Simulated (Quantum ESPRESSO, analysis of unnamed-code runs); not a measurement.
# SrCl2 (Fm-3m):V_Sr, the line between charges −1/−2 (Quantum ESPRESSO), part 2 of 2

How strongly does a change of charge (−1/−2) at V_Sr couple to the lattice of SrCl2 (Fm-3m)? Model: a cell of 48 host atoms with 1 Sr taken out.

Quantum ESPRESSO 7.5; Quantum ESPRESSO plane-wave DFT, PBE, GBRV 1.5 PBE potentials; two charge states of a defect supercell and the line between their minima.

So far: Starting point; Relaxation at charge −1; Relaxation at charge −2.

## (3) Relaxation at charge −2 (continued)

Level of this step: Quantum ESPRESSO plane-wave DFT, PBE, GBRV 1.5 PBE potentials; relaxation of all atoms of a defect supercell at fixed charge in a uniform background (Quantum ESPRESSO).

Step by step:

| step | energy less that of the first step (eV) |
| --- | --- |
| 0 | 0.0000 |
| 1 | -0.1732 |
| 2 | -0.3384 |
| 3 | -0.5360 |
| 4 | -0.7195 |
| 5 | -0.7691 |
| 6 | -0.7719 |
| 7 | -0.7748 |
| 8 | -0.7789 |
| 9 | -0.7845 |
| 10 | -0.7915 |
| 11 | -0.7993 |
| 12 | -0.8053 |
| 13 | -0.8065 |
| 14 | -0.8075 |
| 15 | -0.8091 |
| 16 | -0.8106 |
| 17 | -0.8109 |
| 18 | -0.8110 |

The atoms that moved most (Å):

| atom | dx | dy | dz | length |
| --- | --- | --- | --- | --- |
| Cl28 | 0.098 | -0.126 | 0.107 | 0.192 |
| Cl19 | -0.113 | 0.112 | 0.098 | 0.187 |
| Cl46 | -0.113 | 0.104 | -0.101 | 0.184 |
| Cl31 | 0.108 | 0.105 | -0.104 | 0.183 |
| Cl32 | 0.076 | 0.103 | 0.121 | 0.176 |
| Cl43 | 0.108 | -0.080 | -0.090 | 0.161 |
| Cl47 | -0.109 | -0.068 | 0.098 | 0.161 |
| Cl26 | -0.083 | -0.091 | -0.089 | 0.152 |

Levels next to the filling edge at the end (bands from 1, the run's own zero):

| spin | band | energy (eV) | filled by count |
| --- | --- | --- | --- |
| both | 184 | 2.587 | yes |
| both | 185 | 2.645 | yes |
| both | 186 | 2.645 | yes |
| both | 187 | 2.646 | yes |
| both | 188 | 2.823 | yes |
| both | 189 | 7.818 | no |
| both | 190 | 8.067 | no |
| both | 191 | 8.068 | no |
| both | 192 | 8.245 | no |
| both | 193 | 8.662 | no |

From the first step to the last the energy fell by 0.811 eV, and the largest move was 0.19 Å (Cl28).

## (4) Single points along the line

The straight line between the two minima reduces the change of structure to one coordinate; points past both ends test how harmonic the wells are.

R(λ) = R₀ + λ (R₁ − R₀), centre of mass held: λ = 0 is the minimum of charge −2, λ = 1 that of charge −1. One of the runs, charge −1 at λ = 0:

Contents of pw.in:

```
&CONTROL
  calculation = 'scf'
  prefix = 'pwscf'
  outdir = './tmp'
  pseudo_dir = './pseudo'
  tprnfor = .true.
  disk_io = 'low'
/
&SYSTEM
  ibrav = 0
  nat = 47
  ntyp = 2
  ecutwfc = 45
  ecutrho = 360
  nbnd = 196
  occupations = 'smearing'
  smearing = 'fd'
  degauss = 0.00073499
  nspin = 2
  starting_magnetization(1) = 0.05
  starting_magnetization(2) = 0.0714
  tot_magnetization = 1
  tot_charge = -1
  nosym = .true.
/
&ELECTRONS
  conv_thr = 5d-08
  electron_maxstep = 100
  mixing_beta = 0.3
  startingpot = 'file'
  startingwfc = 'file'
/
ATOMIC_SPECIES
Sr    87.6200 sr_pbe_v1.uspp.F.UPF
Cl    35.4500 cl_pbe_v1.4.uspp.F.UPF
CELL_PARAMETERS angstrom
  -7.0392995247    7.0392995247    7.0392995247
   7.0392995247   -7.0392995247    7.0392995247
   7.0392995247    7.0392995247   -7.0392995247
ATOMIC_POSITIONS angstrom
Sr    -0.0553023890   -0.0533564227    0.0019266366
Sr     6.9890407540    3.5191668047   -3.5677841320
[... 16 atom lines left out ...]
Cl     8.7019155364   -1.6647439117    1.8581423639
[... 6 atom lines left out ...]
Cl     1.6621723431    1.6626803583    5.1831972060
[... 4 atom lines left out ...]
Cl     5.3732133539    5.3717606249    5.1822959350
Cl     5.3770299055    5.3746141367   -5.1799901421
[... 13 atom lines left out ...]
Cl     1.6573381948    5.3787048628    5.1828492948
Cl     1.6644070965    1.6594435518    8.8975631474
K_POINTS gamma
```

Launch:

```console
> OMP_NUM_THREADS=1 mpirun -n 4 pw.x -in pw.in > pw.out
```

Log:

```text
[shortened: banners, details of potentials and solvers, and blank lines are left out]
[banner, memory and clock lines left out]
     gamma-point specific algorithms are used
     one sub-group per band group will be used
     bravais-lattice index     =            0
     lattice parameter (alat)  =      23.0403  a.u.
     unit-cell volume          =    9415.5334 (a.u.)^3
     number of atoms/cell      =           47
     number of atomic types    =            2
     number of electrons       =       375.00 (up: 188.00, down: 187.00)
     number of Kohn-Sham states=          196
     kinetic-energy cutoff     =      45.0000  Ry
     charge density cutoff     =     360.0000  Ry
     scf convergence threshold =      5.0E-08
     mixing beta               =       0.3000
     number of iterations used =            8  plain     mixing
     Exchange-correlation=  SLA  PW   PBX  PBC
                           (   1   4   3   4   0   0   0)
     crystal axes: (cart. coord. in units of alat)
[...]
total energy              =   -2125.34497152 Ry
     estimated scf accuracy    <       1.46474256 Ry
     total magnetization       =     1.00 Bohr mag/cell
[...]
iteration # 13     ecut=    45.00 Ry     beta= 0.30
[...]
k = 0.0000 0.0000 0.0000 ( 24039 PWs)   bands (ev):
   -30.3791 -30.3772 -30.3764 -30.3762 -30.3757 -30.3747 -30.3744 -30.3741
[...]
k = 0.0000 0.0000 0.0000 ( 24039 PWs)   bands (ev):
   -30.3795 -30.3776 -30.3769 -30.3766 -30.3762 -30.3752 -30.3749 -30.3746
[...]
the spin up/dw Fermi energies are     4.0249    2.6444 ev
!    total energy              =   -2125.41918368 Ry
     estimated scf accuracy    <       0.00000002 Ry
[...]
total magnetization       =     1.00 Bohr mag/cell
     absolute magnetization    =     1.11 Bohr mag/cell
     convergence has been achieved in  13 iterations
     Forces acting on atoms (cartesian axes, Ry/au):
     atom    1 type  1   force =     0.00358587    0.00337498    0.00001685
[...]
Total force =     0.020769     Total SCF correction =     0.000245
```

Energies over each state's relaxed minimum (eV):

| λ | Q (amu½ Å) | charge −1 | charge −2 |
| --- | --- | --- | --- |
| -0.5 | -0.452 | 0.0657 | 0.0102 |
| 0 | 0.000 | 0.0281 | 0.0000 |
| 0.33 | 0.298 | 0.0118 | 0.0041 |
| 0.67 | 0.606 | 0.0023 | 0.0172 |
| 1 | 0.904 | 0.0000 | 0.0387 |
| 1.5 | 1.356 | 0.0097 | 0.0877 |

## (5) Configuration-coordinate diagram

Each curve is fitted by a parabola E = ½ Ω² Q² through its minimum; S = relaxation energy / ħΩ.

ΔQ = 0.904 amu½ Å, ΔR = 0.133 Å, modal mass 46.2 amu.

| state | ħΩ (meV) | relaxation energy (eV) | S | largest miss (meV) |
| --- | --- | --- | --- | --- |
| charge −1 | 17.2 | 0.028 | 1.63 | 2.5 |
| charge −2 | 19.9 | 0.039 | 1.94 | 0.5 |

## (6) Outcome

| Property | Result |
| --- | --- |
| ΔQ | 0.90 amu½ Å |
| relaxation energy of charge minus 1 | 0.03 eV |
| relaxation energy of charge minus 2 | 0.04 eV |
| Huang–Rhys factor of charge minus 2 | 1.9 |

**Reading.** The change of charge moves the atoms by ΔQ = 0.90 amu½ Å, and the cell's lattice takes up 0.03 eV (charge −1) and 0.04 eV (charge −2). From the minimum of charge −2 to that of charge −1 the largest moves are 0.03 to 0.04 Å, by 8 Cl atoms, 3.2 Å from the defect's centre. These are differences at fixed charge from uncorrected cell energies; ions beyond the cell can't answer, so in an ionic host they are too small. No level is placed here, since that needs the host's edges and a correction. Limits: one start from small random displacements, which can miss a deeper distorted minimum; one cell of 47 atoms at the zone centre, images 12.2 Å apart; that one point can miss the host's band edges, so a level near an edge may be bound by the sampling alone; PBE makes the gap too small and tends to spread out bound carriers.

[Logs are printed without paths, hosts, clocks, repeated set-up lines and the standing remarks that a program may print on its own settings, such as how far it seeks lower states.]

[Hosts, paths, dates, database ids (printed as entryN), source tags and the programs' standing remarks are cut or masked in the printed files.]
